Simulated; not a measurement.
# λ, α²F and ρ(T) of TaC (Fm-3m)

Question: is the lattice of TaC (Fm-3m) stable, and if so, what are its coupling constant and resistivity?

Main program and level: unnamed code; DFT PBE, scalar-relativistic, plane waves, PAW; PAW set soft_1.

**What experiment says.**

“Superconductivity and topological aspects of the rock-salt carbides NbC and TaC” (2020, arxiv:2006.02321) reports for TaC, by specific heat (pressed powder pellet): Sommerfeld coefficient γ (normal-state electronic specific-heat coefficient) 3.1 ± 0.8 mJ/(mol K²).

### Step 1. The structure

Symmetry: Fm-3m, No. 225, cubic system. The conventional cell has a = 4.446 Å, b = 4.446 Å, c = 4.446 Å, α = 90.00°, β = 90.00°, γ = 90.00°. Nearest to Ta lie 6 C at 2.22 Å. Nearest to C lie 6 Ta at 2.22 Å. Farther neighbours are not listed.

### Step 2. Relaxing cell and atoms

Lattice constant and positions set the bands and the force constants, so the cell is relaxed first.

Input file input.yaml:

```yaml
crystal:
  lattice:
    - [0.0, 2.223, 2.223]
    - [2.223, 0.0, 2.223]
    - [2.223, 2.223, 0.0]
  atoms:
    - { symbol: Ta, position: [0.0, 0.0, 0.0] }
    - { symbol: C, position: [0.5, 0.5, 0.5] }
kpoints:
  mp_grid: { grid: [12, 12, 12] }
hamiltonian:
  xc: pbe
  pseudopotentials: { kind: paw, paw: { folder: soft_1 } }
scf:
  occupations: { method: gaussian, width: 0.1 }
output:
  forces: true
  stress: true
  eigenvalues: true
relax:
  adjacent_minimum: "off"
  f_tol: 0.005
  max_steps: 80
  cell: { stress_tol: 0.05 }
```

Launch:

```bash
> dft run input.yaml --threads 16 --pin off --max-ram 92160MiB --backend cuda --events-out ev --progress --plain --runs-dir out --max-vram 78GiB
```

Numbers of over 12 decimals in the logs are rounded to 6 here.

What it wrote:

```text
Engine: dft, aarch64-unknown-linux-gnu
Pseudopotentials: kind: paw
Pseudopotential: Ta, paw, valence charge 13, recommended cutoff 420 eV (normal), soft_1/Ta.paw
Pseudopotential: C, paw, valence charge 4, recommended cutoff 420 eV (normal), soft_1/C.paw
Functional definition: PBE
  parameter kappa = 0.804
  parameter beta = 0.066725
  exchange = pbe_x(kappa = kappa, mu = beta*pi^2/3)
  correlation = pbe_c(beta = beta)
[...]
Crystal: 2 atoms, lattice volume = 21.971 Å³
Basis set: ecut = 420 eV, 411 PW (Γ), exchange–correlation on 48×48×48 points (8 copies of the dense FFT grid, shifted against one another)
Bands: 13, of which v1, the nominal top of the filled ones, is band 9 counted from 1 (8 counted from 0)
Symmetry: 48 space group operations
Space group: Fm-3m (ITA 225), of the structure as read, at distance tolerance 2.8e-5 Å
k-points: 72 of 1728
Non-local potential: Ta, projectors of the file, l = 0: 3, l = 1: 2, l = 2: 2, l = 3: 1
Non-local potential: C, projectors of the file, l = 0: 2, l = 1: 2, l = 2: 1
PAW form: soft (Blöchl's): semilocal exchange-correlation on the pseudo side does not see the compensation charge
PAW one-centre angular grid: Ta, 590 points (default); XC on 64 Gauss nodes
PAW one-centre angular grid: C, 110 points (default); XC on 64 Gauss nodes
Initial density: superposition of atomic densities (chi_scale 0.1, normalization cell, long waves kept (reshape's long-wave potential 0.00 eV rms))
Initial wavefunctions: pseudopotential atomic-orbital guess
[...]
Functional: x = pbe(κ = 0.804, μ = 0.219515), c = pbe(β = 0.066725)
SCF iter   1: F=—  HF=-10186.350516 eV  |F-HF|=—  |Δ(HF+E_count)|=         —  Δρ=1.12e-1  dr2=3.89e0  ethr=3.10e-3  ⟨swp⟩=5.0  Hψ=4593  notcnv=0
preconditioner: auto → none  [metal: Δε(μ)=0.069 eV  Ē_g=11.141 eV  σ=0.100 eV  W_gap=0.37  n_scr=8 (ndim 8)  ℏωp=23.8 eV  f_vac=0.000  D(μ)=0.54/eV (n_scr^D=0)  sad-step TF]
SCF iter   2: F=—  HF=-10185.842226 eV  |F-HF|=—  |Δ(HF+E_count)|=   5.08e-1  Δρ=7.73e-2  dr2=1.87e0  ethr=3.10e-3  ⟨swp⟩=2.0  Hψ=1793  notcnv=0
[...]
SCF iter   7: F=-10185.363819 eV  HF=-10185.363819 eV  |F-HF|=1.17e-9  |Δ(HF+E_count)|=   7.98e-8  Δρ=2.60e-6  dr2=1.48e-9  ethr=5.88e-10  ⟨swp⟩=5.0  Hψ=4728  notcnv=0
SCF 1 converged in 7 iterations: F = -10185.363819 eV  dr2 = 1.48e-9
  greatest PAW one-centre occupation: 0.999 electrons in one spin orbital (limit 2), on the Ta atom at site 0 (counted from 0), in its partial waves of l = 0
relax step   1: F+E_penalty+E_count = -10185.36381862 eV  Δ(F+E_penalty+E_count) = +0.000e0 eV  max|allowed force component| = 9.650e-25 eV/Å  Δτ_max = 0.0000 Å  P = +6.798 GPa  Ω = 21.971 Å³  (7 SCF iters, dr2 threshold 1.00e-7 eV, accepted)
[...]
Crystal: 2 atoms, lattice volume = 22.665 Å³
Basis set: ecut = 420 eV, 459 PW (Γ), exchange–correlation on 48×48×48 points (8 copies of the dense FFT grid, shifted against one another)
[...]
iter 1 solved again at ethr=6.19e-5 eV; its pass at ethr=3.10e-3 eV (dr2=1.05e-2 eV) is discarded
SCF iter   1: F=—  HF=-10185.372079 eV  |F-HF|=—  |Δ(HF+E_count)|=         —  Δρ=6.00e-3  dr2=1.03e-2  ethr=6.19e-5  ⟨swp⟩=1.0  Hψ=5583  notcnv=0
preconditioner: auto → none  [metal: Δε(μ)=0.036 eV  Ē_g=10.068 eV  σ=0.100 eV  W_gap=0.20  n_scr=8 (ndim 8)  ℏωp=23.4 eV  f_vac=0.000  D(μ)=1.02/eV (n_scr^D=14)]
SCF iter   2: F=—  HF=-10185.369778 eV  |F-HF|=—  |Δ(HF+E_count)|=   2.30e-3  Δρ=2.06e-3  dr2=1.31e-3  ethr=6.08e-5  ⟨swp⟩=1.8  Hψ=1081  notcnv=0
[...]
SCF iter   6: F=-10185.369479 eV  HF=-10185.369479 eV  |F-HF|=9.09e-12  |Δ(HF+E_count)|=  6.71e-10  Δρ=1.59e-7  dr2=7.76e-12  ethr=3.77e-12  ⟨swp⟩=1.4  Hψ=2612  notcnv=0
SCF 2 converged in 6 iterations: F = -10185.369479 eV  dr2 = 7.76e-12
relax step   2: F+E_penalty+E_count = -10185.36947922 eV  Δ(F+E_penalty+E_count) = -5.661e-3 eV  max|allowed force component| = 4.481e-25 eV/Å  Δτ_max = 0.0000 Å  P = -3.528 GPa  Ω = 22.665 Å³  energy of the carried Pulay correction = -8.229e-4 eV  (6 SCF iters, dr2 threshold 2.00e-7 eV, accepted)
[...]
Crystal: 2 atoms, lattice volume = 22.423 Å³
[...]
iter 1 solved again at ethr=7.04e-6 eV; its pass at ethr=3.10e-3 eV (dr2=1.20e-3 eV) is discarded
[...]
SCF iter   6: F=-10185.372537 eV  HF=-10185.372537 eV  |F-HF|=7.28e-12  |Δ(HF+E_count)|=  9.64e-11  Δρ=5.83e-8  dr2=9.75e-13  ethr=1.00e-12  ⟨swp⟩=1.0  Hψ=2613  notcnv=0
SCF 3 converged in 6 iterations: F = -10185.372537 eV  dr2 = 9.75e-13
relax step   3: F+E_penalty+E_count = -10185.37253731 eV  Δ(F+E_penalty+E_count) = -3.058e-3 eV  max|allowed force component| = 3.231e-27 eV/Å  Δτ_max = 0.0000 Å  P = -0.113 GPa  Ω = 22.423 Å³  energy of the carried Pulay correction = -5.389e-4 eV  (6 SCF iters, dr2 threshold 2.00e-7 eV, accepted)
[...]
relax step   4: F+E_penalty+E_count = -10185.37254924 eV  Δ(F+E_penalty+E_count) = -1.193e-5 eV  max|allowed force component| = 5.278e-26 eV/Å  Δτ_max = 0.0000 Å  P = -0.001 GPa  Ω = 22.415 Å³  energy of the carried Pulay correction = -5.297e-4 eV  (6 SCF iters, dr2 threshold 3.22e-8 eV, accepted)
[...]
iter 1 solved again at ethr=2.01e-9 eV; its pass at ethr=3.10e-3 eV (dr2=3.42e-7 eV) is discarded
SCF iter   1: F=—  HF=-10185.373122 eV  |F-HF|=—  |Δ(HF+E_count)|=         —  Δρ=6.76e-5  dr2=1.53e-7  ethr=2.01e-9  ⟨swp⟩=3.7  Hψ=7751  notcnv=0
[...]
SCF iter   2: F=—  HF=-10185.373122 eV  |F-HF|=—  |Δ(HF+E_count)|=   3.33e-7  Δρ=3.32e-5  dr2=3.02e-8  ethr=9.00e-10  ⟨swp⟩=2.0  Hψ=1301  notcnv=0
SCF iter   3: F=—  HF=-10185.373122 eV  |F-HF|=—  |Δ(HF+E_count)|=   7.19e-8  Δρ=2.80e-6  dr2=2.58e-10  ethr=1.78e-10  ⟨swp⟩=2.6  Hψ=1499  notcnv=0
iter 4 did not close the SCF: its close was put off for the readings that it lacked (scf_convergence_deferred on its scf_iter line)
[...]
iter 7 did not close the SCF: its close was put off for the readings that it lacked (scf_convergence_deferred on its scf_iter line)
SCF iter   7: F=-10185.373122 eV  HF=-10185.373122 eV  |F-HF|=1.82e-12  |Δ(HF+E_count)|=  1.82e-12  Δρ=6.30e-10  dr2=4.66e-17  ethr=1.00e-12  ⟨swp⟩=1.0  Hψ=936  notcnv=0
SCF iter   8: F=-10185.373122 eV  HF=-10185.373122 eV  |F-HF|=3.64e-12  |Δ(HF+E_count)|=  5.46e-12  Δρ=8.92e-11  dr2=1.22e-18  ethr=1.00e-12  ⟨swp⟩=1.5  Hψ=2217  notcnv=0
SCF 5 converged in 8 iterations: F = -10185.373122 eV  dr2 = 1.22e-18
relax step   5: F+E_penalty+E_count = -10185.37312159 eV  Δ(F+E_penalty+E_count) = -5.724e-4 eV  max|allowed force component| = 2.551e-29 eV/Å  Δτ_max = 0.0000 Å  P = +0.027 GPa  Ω = 22.415 Å³  stress off target by 2.65e-2 GPa  SCF on the basis re-selected at this cell (its energy is not comparable with the rows above)  (8 SCF iters)
basis re-selected at this cell: Δ(F+E_penalty+E_count) = -5.724e-4 eV, ΔP = +0.027 GPa vs the last step (what re-selecting the basis moved, of the pressure what is left beyond the Pulay correction that the steps carried, after the strain that the cell walked since its last selection, with what the two solves' SCF thresholds leave and, on support functions, any second-order correction that the steps lacked; it is no m [...]
SCF converged after 8 iterations
Free energy (F): -10185.373122 eV
Harris-Foulkes:  -10185.373122 eV  (|F-HF|=3.64e-12)
Internal energy: -10185.368002 eV  (E = F + TS)
E sigma→0 (E₀):  -10185.370562 eV
Entropy (-TS):   -0.005119 eV (-2.560 meV/atom)
Fermi energy:    19.597972 eV
--- Per-component energies (eV) ---
  E_band       = -70.735709
  E_kinetic    = 479.338248
  E_local      = -554.440038  (includes V_loc(G=0)·N_el)
  E_nonlocal   = 12.565707
  E_hartree    = 197.726072
  E_xc         = -369.203151
  E_vxc        = -292.925208  (∫ρ·V_xc dr)
  E_paw        = -8404.609719  (= ΣΔE_a)
  E_vpaw       = -110.726682  (= ΣTr[D̂ρ^β])
  E_aug_tail   = 0.000121  (compensation charges beyond the density's cutoff)
  E_ewald      = -1546.745241
  E_smearing   = -0.005119  (= −TS)
  E_closure    = -0.000000  (closes the sum)
  Σ components = -10185.373122   (vs F -10185.373122, Δ=0.00e0)
--- Forces (eV/Å), atoms counted from 1 ---
  atom   1  Ta     0.00000000     0.00000000    -0.00000000
  atom   2  C     -0.00000000     0.00000000    -0.00000000
  max |Σ_I F_I| component: 3.76e-29 eV/Å
--- Stress (GPa, compression-positive) ---
        0.026502       0.000000      -0.000000
        0.000000       0.026502       0.000000
       -0.000000      -0.000000       0.026502
  P = ⅓ Tr σ = 0.0265 GPa (0.265 kbar)
--- Band table (eV; the first three rows and the last of 72) ---
  k-point 0: bands = [... 5 lower, 18.3216, 18.3216, 18.3216, 19.1230, 19.1230, 19.1230, 20.2768, 20.2768]
  k-point 1: bands = [... 5 lower, 17.3912, 17.7906, 17.7906, 18.8018, 18.8018, 19.6426, 21.5100, 21.5100]
  k-point 2: bands = [... 5 lower, 15.9400, 16.5974, 16.5974, 19.2563, 19.2563, 20.1311, 23.3582, 23.3582]
  k-point 71: bands = [... 5 lower, 14.3832, 14.6686, 14.6686, 21.2070, 21.2070, 23.6621, 24.4952, 25.8639]
--- Relaxed structure (4 steps of the walk, 4 accepted, 1 SCFs on fresh bases) ---
  F+E_penalty+E_count = -10185.37312159 eV   max|allowed force component| = 2.551e-29 eV/Å   (the final SCF, on the basis selected at the relaxed cell)
  cell:  # Å, volume = 22.4151 Å³
    - [0, 2.237879, 2.237879]
    - [2.237879, 0, 2.237879]
    - [2.237879, 2.237879, 0]
  atoms:
    - { symbol: Ta, position: [0, 0, 0] }
    - { symbol: C, position: [0.5, 0.5, 0.5] }
```

Wall time 2.8 s (1 × NVIDIA GB200 with 16 threads of Arm Neoverse V2, shared host); peak memory 1 GiB; 7.9 s of CPU time.

Relaxation path:

```
step  energy less that of the first step (eV)  largest force component (eV/Å)  pressure (GPa)  volume (Å³)
   1                                   0.0000                          0.0000            6.80        21.97
   2                                  -0.0057                          0.0000           -3.53        22.66
   3                                  -0.0087                          0.0000           -0.11        22.42
   4                                  -0.0087                          0.0000            0.00        22.42
  5*                                  -0.0093                          0.0000            0.03        22.42
```

Relaxation steps marked * repeat the geometry before them on a plane-wave basis chosen anew for their cell, so energy and pressure can jump there.

The run keeps the 48 symmetry operations that it works with, so distortions that break them were not tested.

```
conventional cell, symmetrised  before  after  change
                         a (Å)   4.446  4.476  +0.7 %
                         b (Å)   4.446  4.476  +0.7 %
                         c (Å)   4.446  4.476  +0.7 %
              volume (Å³/atom)   10.99  11.21  +2.0 %
```

The relaxed structure:

```xyz
2
Lattice="0.0000 2.2379 2.2379 2.2379 0.0000 2.2379 2.2379 2.2379 0.0000" Properties=species:S:1:pos:R:3 pbc="T T T"
Ta    0.0000    0.0000    0.0000
C     2.2379    2.2379    2.2379
```

Numbers from this step:

```yaml
pressure: 0.02650 GPa
volume_per_atom: 11.21 Å³/atom
metallic_on_mesh: yes
gap_on_the_k_mesh: 0 eV
```

The largest force is now zero by symmetry and the largest stress component 0.027 GPa, small enough for phonons.

### Step 3. Resistivity: q 3×3×3, k 9×9×9, scattering 12×12×12

Phonons, couplings and the Boltzmann equation in one run.

Input file input.yaml:

```yaml
crystal:
  lattice:
    - [0.0, 2.2378791417, 2.2378791417]
    - [2.2378791417, 0.0, 2.2378791417]
    - [2.2378791417, 2.2378791417, 0.0]
  atoms:
    - { symbol: Ta, position: [0.0, 0.0, 0.0] }
    - { symbol: C, position: [0.5, 0.5, 0.5] }
kpoints:
  mp_grid: { grid: [9, 9, 9] }
hamiltonian:
  xc: pbe
  pseudopotentials: { kind: paw, paw: { folder: soft_1 } }
scf:
  occupations: { method: methfessel_paxton, width: 0.2 }
output:
  eigenvalues: true
phonons:
  method: dfpt
  qmesh: [3, 3, 3]
  temperatures: { t_max: 1000, t_step: 50 }
  qpath:
    path:
      - [[0.0, 0.0, 0.0], [0.5, 0.0, 0.5], [0.625, 0.25, 0.625]]
      - [[0.375, 0.375, 0.75], [0.0, 0.0, 0.0], [0.5, 0.5, 0.5], [0.5, 0.25, 0.75], [0.5, 0.0, 0.5]]
    npoints: 6
  electrical_resistivity:
    mesh: [12, 12, 12]
    temperatures: [20.0, 50.0, 80.0, 100.0, 150.0, 200.0, 273.0, 300.0, 400.0, 500.0, 600.0, 800.0]
  superconductivity: { mesh: [12, 12, 12] }
```

What it wrote:

```text
[the first part of the log is left out]
  E_kinetic    = 479.346049
  E_local      = -554.380550  (includes V_loc(G=0)·N_el)
  E_nonlocal   = 12.560126
  E_hartree    = 197.676368
  E_xc         = -369.200984
  E_vxc        = -292.922049  (∫ρ·V_xc dr)
  E_paw        = -8404.614512  (= ΣΔE_a)
  E_vpaw       = -110.732899  (= ΣTr[D̂ρ^β])
  E_aug_tail   = 0.000121  (compensation charges beyond the density's cutoff)
  E_ewald      = -1546.745241
  E_smearing   = -0.006059  (= −TS)
  E_closure    = 0.000000  (closes the sum)
  Σ components = -10185.364682   (vs F -10185.364682, Δ=0.00e0)
--- Band table (eV; the first three rows and the last of 35) ---
  k-point 0: bands = ["-49.1815", "-15.4316", "-15.4316", "-15.4316", "4.9191", "18.3165", "18.3165", "18.3165", "19.1364", "19.1364", "19.1364", "20.2714", "20.2714", "26.0080", "29.4157", "43.2279", "43.2279"]
  k-point 1: bands = ["-49.1765", "-15.5156", "-15.4401", "-15.4401", "5.2557", "16.9296", "17.3961", "17.3961", "18.8967", "18.8967", "19.8275", "22.1053", "22.1053", "26.6526", "30.2471", "40.1455", "41.3762"]
  k-point 2: bands = ["-49.1636", "-15.7228", "-15.4614", "-15.4614", "6.1879", "14.9364", "15.8938", "15.8938", "19.7543", "19.7543", "20.4414", "24.6576", "24.6576", "27.8455", "31.9770", "37.1964", "37.9493"]
  k-point 34: bands = ["-49.1246", "-15.8992", "-15.8150", "-15.6575", "7.9066", "13.9368", "14.6754", "14.9963", "20.6644", "21.6297", "23.6505", "24.6253", "26.2139", "31.5344", "32.1579", "33.1467", "35.8983"]
--- Phonons (Γ-DFPT): 2 representative perturbations + reference (Σ response iterations 10) ---
  ASR residual: 1.331e-4 → 0.000e0 eV/Å²; symmetrization residual: 2.881e-12 eV/Å²
  ASR residual per site (eV/Å²): 1.33e-4 3.80e-5
  Γ frequencies (cm⁻¹): 0.00 0.00 0.00 546.99 546.99 546.99
--- Phonons (arbitrary-q DFPT): 4 irreducible q on the 3×3×3 mesh ---
  q = [0.0000, 0.0000, 0.0000] (star 1, of the zone-centre solve; hermiticity 7.80e-14, symmetrization 2.32e-13): 0.00 0.00 0.00 546.99 546.99 546.99
  q = [0.0000, 0.0000, 0.3333] (star 8, 2 solved perturbations in 405 linear systems a pass and spin channel, the states on 165 of 729 k-point pairs; hermiticity 2.36e-12, symmetrization 3.16e-13): 106.46 106.46 175.91 598.26 598.26 654.32
  q = [0.0000, 0.3333, 0.3333] (star 6, 4 solved perturbations in 360 linear systems a pass and spin channel, the states on 135 of 729 k-point pairs; hermiticity 3.51e-12, symmetrization 1.97e-13): -40.94 130.47 130.47 556.95 556.95 562.51
  q = [0.0000, 0.3333, -0.3333] (star 12, 4 solved perturbations in 630 linear systems a pass and spin channel, the states on 225 of 729 k-point pairs; hermiticity 2.85e-12, symmetrization 9.26e-15): 88.93 112.00 160.02 571.98 594.44 614.93
  sum rule: each row above includes the acoustic sum rule's correction from the zone centre's row sums; it moved no ω² by more than (0.93 cm⁻¹)²
  mesh force constants: q→R imaginary residual 0.00e0; ASR residual 1.331e-4 → 0.000e0 eV/Å²; symmetrization residual 1.066e-14 eV/Å²
  interpolated dispersion: 38 rows × 6 modes
  density of states and harmonic sums: on the 24×24×24 q-mesh, interpolated from the force constants of a 3×3×3 supercell (no non-analytic term)
  largest difference from the sums on the solved wave vectors: F 7.29e-2 eV, S 1.01e-4 and C_V 2.78e-5 eV/K
  zero-point energy: 0.131537 eV/cell   skipped modes (ω ≤ 0): 12, of them read as no rigid motion or as one in doubt: 9 (1.042e-2 modes/cell left out, lowest -40.94 cm⁻¹)   left out of the sums: 1.77e-3 of the cell's modes: C_V's classical limit lies that fraction below 3 k_B per atom; for a crystal, a wire or a layer, F and S can be off by more, and a phonons.interpolated_qmesh denser along its periods is the remedy for the sampling
```

Run time: 2.2 s. Hardware: 1 × NVIDIA GB200 with 16 threads; peak memory 1.2 GiB.

The run ended with an error.

The program's message: “electrical resistivity: the mode of lowest frequency at the wavevector [0.0000, 0.3333, 0.3333] is imaginary, -40.94 cm⁻¹ (written negative): the force constants describe an unstable lattice; relax th …”

The run stops because a mode is imaginary on the scattering mesh, where no scattering rate is defined; denser k meshes, other smearings and, between solved wavevectors, finer q meshes show whether the instability is real.

(Continued in part 2 of 3.)

[Logs are printed without paths, hosts, clocks, repeated set-up lines and the standing remarks that a program may print on its own settings, such as how far it seeks lower states.]

[Hosts, paths, dates, database ids (printed as entryN), source tags and the programs' standing remarks are cut or masked in the printed files.]
